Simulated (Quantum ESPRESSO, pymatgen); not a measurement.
# How much do settings move the PBE cell of FeBiO3?

The experiment: a structure determination of FeBiO3 (doi:10.1107/S0108768107023956, 2007; from the Crystallography Open Database) gives coordinates of symmetry R3c and, in the standard setting, a = 5.5788 Å, c = 13.8693 Å, at 298 K. Of 3 other database entries left by a screen for date, conditions and known doubts (one for each paper, copies merged, outliers from papers on other subjects dropped), 3 agree within 0.3 % on the edges; their volumes differ by -0.8 to +0.2 %. An edge of 5.5775 Å at 300 K is reported in arxiv:1201.1586. The database also has entries of this formula in R-3m and P1, which weren't examined. The runs start from another database entry of the same phase, one of these (a = 5.5797 Å, c = 13.8721 Å). The calculations give a static lattice, without the thermal and zero-point expansion that the measured cell holds, so a cell somewhat smaller than measured can be the better one. Measured, FeBiO3 is antiferromagnetic below 650 K (arxiv:0905.1891), and the spin runs start from parallel moments. Before PBE is judged against this, how far do numerical settings move its result?

Program: Quantum ESPRESSO 7.5. Level of theory: plane-wave DFT, scalar-relativistic, without spin-orbit coupling; levels PBE, program as each step says. Results are calculated unless marked as measured.

**1. Set-up**

The structure is trigonal, space group R3c (No. 161). The conventional cell has a = 5.580 Å, b = 5.580 Å, c = 13.872 Å, α = 90.00°, β = 90.00°, γ = 120.00°. Fe has 6 O at 1.95 to 2.11 Å nearest. Nearest to Bi lie 6 O at 2.27 to 2.53 Å. O has 2 Fe at 1.95 to 2.11 Å and 2 Bi at 2.27 to 2.53 Å nearest. Farther neighbours and most contacts between anions are not listed.

**2. PBE, the base run (Quantum ESPRESSO, GBRV 1.5 ultrasoft)**

PBE is the base level; it sets the cell against which the other runs are read. The cutoff is 544 eV.

pw.in

```
&control
  calculation = 'vc-relax'
  pseudo_dir = './'
  outdir = './tmp'
  disk_io = 'none'
  tstress = .true.
  tprnfor = .true.
  forc_conv_thr = 3.89e-04
  etot_conv_thr = 1.0e-4
  nstep = 60
/
&system
  ibrav = 0
  nat = 10
  ntyp = 3
  ecutwfc = 40
  ecutrho = 240
  occupations = 'smearing'
  smearing = 'fd'
  degauss = 0.00367
  nspin = 2
  starting_magnetization(1) = 0.60
/
&electrons
  conv_thr = 5.0e-08
  mixing_beta = 0.4
  electron_maxstep = 120
/
&ions
/
&cell
  press_conv_thr = 0.15
/
ATOMIC_SPECIES
  Fe 55.845 fe_pbe_v1.5.uspp.F.UPF
  Bi 208.980 bi_pbe_v1.uspp.F.UPF
  O 15.999 o_pbe_v1.2.uspp.F.UPF
CELL_PARAMETERS angstrom
  2.78986500 1.61072931 4.62402667
  -2.78986500 1.61072931 4.62402667
  0.00000000 -3.22145862 4.62402667
ATOMIC_POSITIONS crystal
  Fe 0.22080000 0.22080000 0.22080000
  Fe 0.72080000 0.72080000 0.72080000
  Bi 0.00000000 0.00000000 0.00000000
  Bi 0.50000000 0.50000000 0.50000000
  O 0.39770000 0.52310000 0.93430000
  O 0.93430000 0.39770000 0.52310000
  O 0.52310000 0.93430000 0.39770000
  O 0.43430000 0.02310000 0.89770000
  O 0.02310000 0.89770000 0.43430000
  O 0.89770000 0.43430000 0.02310000
K_POINTS automatic
  6 6 6 0 0 0
```

Started as:

```sh
> OMP_NUM_THREADS=1 mpirun -n 4 pw.x -nk 4 -in pw.in > pw.x.log
```

What it wrote:

```text
Program PWSCF v.7.5 starts

     This program is part of the open-source Quantum ESPRESSO suite
     for quantum simulation of materials; please cite
         "P. Giannozzi et al., J. Phys.:Condens. Matter 21 395502 (2009);
         "P. Giannozzi et al., J. Phys.:Condens. Matter 29 465901 (2017);
         "P. Giannozzi et al., J. Chem. Phys. 152 154105 (2020);
          URL
     in publications or presentations arising from this work. More details at

     Parallel version (MPI & OpenMP), running on       4 processor cores
     Number of MPI processes:                 4
     Threads/MPI process:                     1

     MPI processes distributed on     1 nodes
     106908 MiB available memory on the printing compute node when the environment starts

     Current dimensions of program PWSCF are:
     Max number of different atomic species (ntypx) = 10
     Max number of k-points (npk) =  40000
     Max angular momentum in pseudopotentials (lmaxx) =  4
     Message from routine setup:
     using ibrav=0 with symmetry is DISCOURAGED, use correct ibrav instead

     K-points division:     npool     =       4
     Subspace diagonalization in iterative solution of the eigenvalue problem:
     a serial algorithm will be used

     G-vector sticks info
     --------------------
     sticks:   dense  smooth     PW     G-vecs:    dense   smooth      PW
     Sum        1861    1245    371                52729    28805    4693

     Using Slab Decomposition

     bravais-lattice index     =            0
     lattice parameter (alat)  =      10.6496  a.u.
     unit-cell volume          =     841.3446 (a.u.)^3
     number of atoms/cell      =           10
     number of atomic types    =            3
     number of electrons       =        98.00
     number of Kohn-Sham states=           59
     kinetic-energy cutoff     =      40.0000  Ry
     charge density cutoff     =     240.0000  Ry
     scf convergence threshold =      5.0E-08
     mixing beta               =       0.4000
     number of iterations used =            8  plain     mixing
     energy convergence thresh.=      1.0E-04
     force convergence thresh. =      3.9E-04
     press convergence thresh. =      1.5E-01
     Exchange-correlation= SLA  PW   PBE  PBE
                           (   1   4   3   4   0   0   0)
     nstep                     =           60

     celldm(1)=  10.649645  celldm(2)=   0.000000  celldm(3)=   0.000000
     celldm(4)=   0.000000  celldm(5)=   0.000000  celldm(6)=   0.000000

     crystal axes: (cart. coord. in units of alat)
               a(1) = (   0.495048   0.285816   0.820510 )
               a(2) = (  -0.495048   0.285816   0.820510 )
               a(3) = (   0.000000  -0.571632   0.820510 )

     reciprocal axes: (cart. coord. in units 2 pi/alat)
               b(1) = (  1.010004  0.583126  0.406251 )
               b(2) = ( -1.010004  0.583126  0.406251 )
               b(3) = (  0.000000 -1.166252  0.406251 )

     PseudoPot. # 1 for Fe read from file:
     ./fe_pbe_v1.5.uspp.F.UPF
     Pseudo is Ultrasoft + core correction, Zval = 16.0
     Generated by new atomic code, or converted to UPF format
     Using radial grid of  861 points,  6 beta functions with:
                l(1) =   0
                l(2) =   0
                l(3) =   1
                l(4) =   1
                l(5) =   2
                l(6) =   2
     Q(r) pseudized with  8 coefficients,  rinner =    1.000   1.000   1.000
                                                       1.000   1.000

     PseudoPot. # 2 for Bi read from file:
     ./bi_pbe_v1.uspp.F.UPF
     Pseudo is Ultrasoft + core correction, Zval = 15.0
     Generated by new atomic code, or converted to UPF format
     Using radial grid of  899 points,  6 beta functions with:
                l(1) =   0
                l(2) =   0
                l(3) =   1
                l(4) =   1
[...]
Q(r) pseudized with  6 coefficients,  rinner =    1.000   1.000   1.000
                                                       1.000   1.000

     PseudoPot. # 3 for O  read from file:
     ./o_pbe_v1.2.uspp.F.UPF
     Pseudo is Ultrasoft + core correction, Zval =  6.0
     Generated by new atomic code, or converted to UPF format
     Using radial grid of  737 points,  5 beta functions with:
[...]
Q(r) pseudized with  8 coefficients,  rinner =    0.900   0.900   0.900
                                                       0.900   0.900

     atomic species   valence    mass     pseudopotential
     Fe               16.00    55.84500     Fe( 1.00)
     Bi               15.00   208.98000     Bi( 1.00)
     O                 6.00    15.99900     O ( 1.00)

     Starting magnetic structure
     atomic species   magnetization
     Fe              0.600
     Bi              0.000
     O               0.000

      6 Sym. Ops. (no inversion) found ( 3 have fractional translation)

   Cartesian axes

     site n.     atom                  positions (alat units)
         1        Fe     tau(   1) = (  -0.0000000  -0.0000000   0.5435061  )
         2        Fe     tau(   2) = (   0.0000000  -0.0000000   1.7742716  )
[...]
2        Fe     tau(   2) = (  -0.0000000  -0.0000000   1.7839720  )
         3        Bi     tau(   3) = (  -0.0000000  -0.0000000  -0.0053882  )
         4        Bi     tau(   4) = (   0.0000000  -0.0000000   1.2366857  )
         5        O      tau(   5) = (  -0.0716899  -0.2745658   1.5401109  )
         6        O      tau(   6) = (   0.2736259   0.0751976   1.5401109  )
         7        O      tau(   7) = (  -0.2019360   0.1993682   1.5401109  )
         8        O      tau(   8) = (   0.2019360  -0.3742811   1.1260862  )
         9        O      tau(   9) = (  -0.4251050   0.0122589   1.1260862  )
        10        O      tau(  10) = (   0.2231690   0.3620223   1.1260862  )

     number of k points=    32  Fermi-Dirac smearing, width (Ry)=  0.0037
     [... k-point list left out ...]

     Dense  grid:    53629 G-vectors     FFT dimensions: (  54,  54,  54)

     Smooth grid:    29291 G-vectors     FFT dimensions: (  48,  48,  48)

     Estimated max dynamical RAM per process >     173.70 MB

     Estimated total dynamical RAM >     616.25 MB

     Check: negative core charge=   -0.000014
     Generating pointlists ...

     Initial potential from superposition of free atoms

     starting charge      93.9999, renormalised to      98.0000

[...]
Starting wfcs are   68 randomized atomic wfcs

[...]
per-process dynamical memory:   121.8 Mb

     Self-consistent Calculation

[...]
c_bands:  1 eigenvalues not converged
[...]
total energy              =   -1065.01761666 Ry
[...]
iteration # 11     ecut=    40.00 Ry     beta= 0.40
     Davidson diagonalization with overlap
     ethr =  2.34E-08,  avg # of iterations =  1.4

[...]
total cpu time spent up to now is     1426.0 secs

     total energy              =   -1065.01761768 Ry
     estimated scf accuracy    <       0.00000253 Ry

     total magnetization       =     8.77 Bohr mag/cell
     absolute magnetization    =     8.78 Bohr mag/cell

     iteration # 12     ecut=    40.00 Ry     beta= 0.40
     Davidson diagonalization with overlap
     ethr =  2.58E-09,  avg # of iterations =  2.0

[...]
total cpu time spent up to now is     1434.9 secs

     total energy              =   -1065.01761817 Ry
     estimated scf accuracy    <       0.00000006 Ry

     total magnetization       =     8.77 Bohr mag/cell
     absolute magnetization    =     8.78 Bohr mag/cell

     iteration # 13     ecut=    40.00 Ry     beta= 0.40
     Davidson diagonalization with overlap
     ethr =  6.47E-11,  avg # of iterations =  4.2

     negative rho (up, down):  4.003E-02 3.987E-02

     total cpu time spent up to now is     1445.5 secs

     total energy              =   -1065.01761821 Ry
     estimated scf accuracy    <       0.00000003 Ry

     total magnetization       =     8.77 Bohr mag/cell
     absolute magnetization    =     8.78 Bohr mag/cell

     iteration # 14     ecut=    40.00 Ry     beta= 0.40
     Davidson diagonalization with overlap
     ethr =  3.20E-11,  avg # of iterations =  1.7

     negative rho (up, down):  4.003E-02 3.987E-02

     total cpu time spent up to now is     1453.5 secs

     total energy              =   -1065.01761822 Ry
     estimated scf accuracy    <          1.1E-09 Ry

     total magnetization       =     8.77 Bohr mag/cell
     absolute magnetization    =     8.78 Bohr mag/cell

     iteration # 15     ecut=    40.00 Ry     beta= 0.40
     Davidson diagonalization with overlap
     ethr =  1.11E-12,  avg # of iterations =  3.4

     negative rho (up, down):  4.003E-02 3.987E-02

     Magnetic moment per site  (integrated on atomic sphere of radius R)
[...]
atom   6 (R=0.142)  charge=  5.3129  magn=  0.1744
     atom   7 (R=0.142)  charge=  5.3129  magn=  0.1744
     atom   8 (R=0.142)  charge=  5.3129  magn=  0.1744
     atom   9 (R=0.142)  charge=  5.3129  magn=  0.1744
     atom  10 (R=0.142)  charge=  5.3129  magn=  0.1744

     total cpu time spent up to now is     1464.0 secs

     End of self-consistent calculation
     [... eigenvalues left out ...]
     the Fermi energy is    11.8722 ev

!    total energy              =   -1065.01761822 Ry
     estimated scf accuracy    <          2.8E-10 Ry
     smearing contrib. (-TS)   =      -0.00328674 Ry
     internal energy E=F+TS    =   -1065.01433148 Ry

     The total energy is F=E-TS. E is the sum of the following terms:
     one-electron contribution =    -446.84636218 Ry
     hartree contribution      =     284.58805934 Ry
     xc contribution           =    -231.52836426 Ry
     ewald contribution        =    -671.22766438 Ry

     total magnetization       =     8.77 Bohr mag/cell
     absolute magnetization    =     8.78 Bohr mag/cell

     convergence has been achieved in  15 iterations

     negative rho (up, down):  4.003E-02 3.987E-02

     Forces acting on atoms (cartesian axes, Ry/au):

[...]
atom    6 type  3   force =     0.00000004   -0.00000567   -0.00000469
     atom    7 type  3   force =     0.00000489    0.00000287   -0.00000469
     atom    8 type  3   force =    -0.00000489    0.00000287   -0.00000469
     atom    9 type  3   force =     0.00000493    0.00000280   -0.00000469
     atom   10 type  3   force =    -0.00000004   -0.00000567   -0.00000469

     Total force =     0.000027     Total SCF correction =     0.000015
     SCF correction compared to forces is large: reduce conv_thr to get better values

     Computing stress (Cartesian axis) and pressure

     negative rho (up, down):  4.003E-02 3.987E-02
          total   stress  (Ry/bohr**3)                   (kbar)     P=        0.16
   0.00000090  -0.00000000   0.00000000            0.13       -0.00        0.00
   0.00000000   0.00000090   0.00000000            0.00        0.13        0.00
   0.00000000   0.00000000   0.00000150            0.00        0.00        0.22

     Message from routine punch:
     Nothing written, as per user request (disk_io='none')

     [... timings left out ...]
=------------------------------------------------------------------------------=
   JOB DONE.
=------------------------------------------------------------------------------=
```

The job ended after 25 min (4 MPI ranks of Arm Neoverse V1, shared host; peak memory 0.86 GiB; 1.6 h of CPU time).

Step by step:

```csv
step,energy less that of the first step (eV),largest force (eV/Å),volume (Å³)
1,0.0000,0.3814,124.67
2,-0.0532,0.1801,127.45
3,-0.0592,0.1455,127.91
4,-0.0683,0.1015,128.20
5,-0.0769,0.0656,128.08
6,-0.0798,0.0490,127.65
7,-0.0811,0.0640,127.25
8,-0.0821,0.0816,126.96
9,-0.0833,0.0836,126.75
10,-0.0848,0.0645,126.55
11,-0.0856,0.0300,126.56
12,-0.0858,0.0096,126.66
13,-0.0858,0.0043,126.72
14,-0.0858,0.0035,126.72
15,-0.0858,0.0005,126.71
16,-0.0913,0.0004,126.71
```

```csv
"conventional cell, symmetrised",before,after,change
a (Å),5.580,5.599,+0.4 %
b (Å),5.580,5.599,+0.4 %
c (Å),13.872,14.000,+0.9 %
volume (Å³/atom),12.47,12.67,+1.6 %
```

The atoms that moved most (Å, as changes of fractional coordinates times the final cell):

```csv
atom,dx,dy,dz,length
O8,-0.013,0.053,0.023,0.060
O7,0.013,0.053,0.023,0.060
O10,-0.040,-0.038,0.023,0.060
O6,0.040,-0.038,0.023,0.060
O9,0.053,-0.015,0.023,0.060
O5,-0.053,-0.015,0.023,0.060
Fe2,0.000,0.000,-0.037,0.037
Fe1,0.000,0.000,-0.037,0.037
```

The relaxed structure:

```cif
data_structure
_symmetry_space_group_name_H-M 'P 1'
_symmetry_Int_Tables_number 1
_cell_length_a 5.6769
_cell_length_b 5.6769
_cell_length_c 5.6769
_cell_angle_alpha 59.099
_cell_angle_beta 59.099
_cell_angle_gamma 59.099
_cell_volume 126.71
loop_
_atom_site_label
_atom_site_type_symbol
_atom_site_fract_x
_atom_site_fract_y
_atom_site_fract_z
_atom_site_occupancy
Fe1 Fe 0.21814 0.21814 0.21814 1
Fe2 Fe 0.71814 0.71814 0.71814 1
Bi3 Bi 0.99783 0.99783 0.99783 1
Bi4 Bi 0.49783 0.49783 0.49783 1
O5 O 0.38828 0.53258 0.93906 1
O6 O 0.93906 0.38828 0.53258 1
O7 O 0.53258 0.93906 0.38828 1
O8 O 0.43906 0.03258 0.88828 1
O9 O 0.03258 0.88828 0.43906 1
O10 O 0.88828 0.43906 0.03258 1
```

Quantum ESPRESSO ends a cell relaxation with one calculation on a basis chosen anew, whose energy isn't comparable with those of the walk. The program keeps the symmetry of the start, so no distortion to lower symmetry was tested.

Conventional cell: a = 5.5994 Å (+0.37 %), c = 13.9995 Å (+0.94 %); volume 12.671 Å³ an atom; total moment 8.77 μB a primitive cell.

PBE: volume error +1.7 %. Part of it may come from the ferromagnetic order that the start imposes.

(Part 1 of 2 ends here.)

[Logs are printed without paths, hosts, clocks, repeated set-up lines and the standing remarks that a program may print on its own settings, such as how far it seeks lower states.]

[Hosts, paths, dates, database ids (printed as entryN), source tags and the programs' standing remarks are cut or masked in the printed files.]

[Quantum ESPRESSO's closing line is left out.]
